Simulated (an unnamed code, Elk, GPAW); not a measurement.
CdCl2 sheet (P-4m2):

```
Cd Cl
1.0
     4.07481    0.00000    0.00000
     0.00000    4.07481    0.00000
     0.00000    0.00000   18.66750
Cd Cl
1 2
Cartesian
  4.0748 0.0000 9.3338
  2.0374 4.0748 10.7973
  4.0748 2.0374 7.8702
```

Question: How large are the leading components of χ(2) far below the gap, by density functional theory with PBE, without spin-orbit coupling?

Answer: By program:

```csv
component,"Elk, PBE, without local fields, mesh 14×14×1 (nm·pm/V)","GPAW, PBE, without local fields, mesh 13×13×1 (nm·pm/V)","unnamed code, PBE, with local fields (nm·pm/V)"
xxz,5.8,6.2,1.2
yyz,-,-,1.2
zxx,5.9,7.8,-
```

Sizes are given without sign; a dash marks a component that a run didn't give. The space group P-4m2 has no centre of inversion. The columns differ in physics, since local fields as a rule lower χ(2), and sums over mesh points converge slowly, so differences of tens of per cent are common.

Note: cells built here by substitution need not match a known phase.

Measured cost of this study's runs, whether or not they are used above (CdCl2, 3 atoms), on shared hosts:

| program | run | level | k-mesh | cutoff | hardware | wall time |
| --- | --- | --- | --- | --- | --- | --- |
| unnamed code | cell relaxation | PBE | 6×6×1 | 420 eV | 4 threads of Arm Neoverse V2 | 11 s |
| unnamed code | cell relaxation | PBE | 6×6×1 | 420 eV | 1 thread of Arm Neoverse V2 | 45 s |
| unnamed code | cell relaxation | PBE | 7×7×1 | 420 eV | 4 threads of AMD EPYC 7R43 (Zen 3) | 20 s |
| unnamed code | SCF and bands | PBE | 7×7×1 | 420 eV | 4 threads of AMD EPYC 7R43 (Zen 3) | 5.5 s |
| unnamed code | dielectric response | PBE | 7×7×1 | 420 eV | 4 threads of AMD EPYC 7R43 (Zen 3) | 5 min |

Each time is that of one step. Some steps read the files of earlier runs, which need not all be listed here.

[Logs are printed without paths, hosts, clocks, repeated set-up lines and the standing remarks that a program may print on its own settings, such as how far it seeks lower states.]
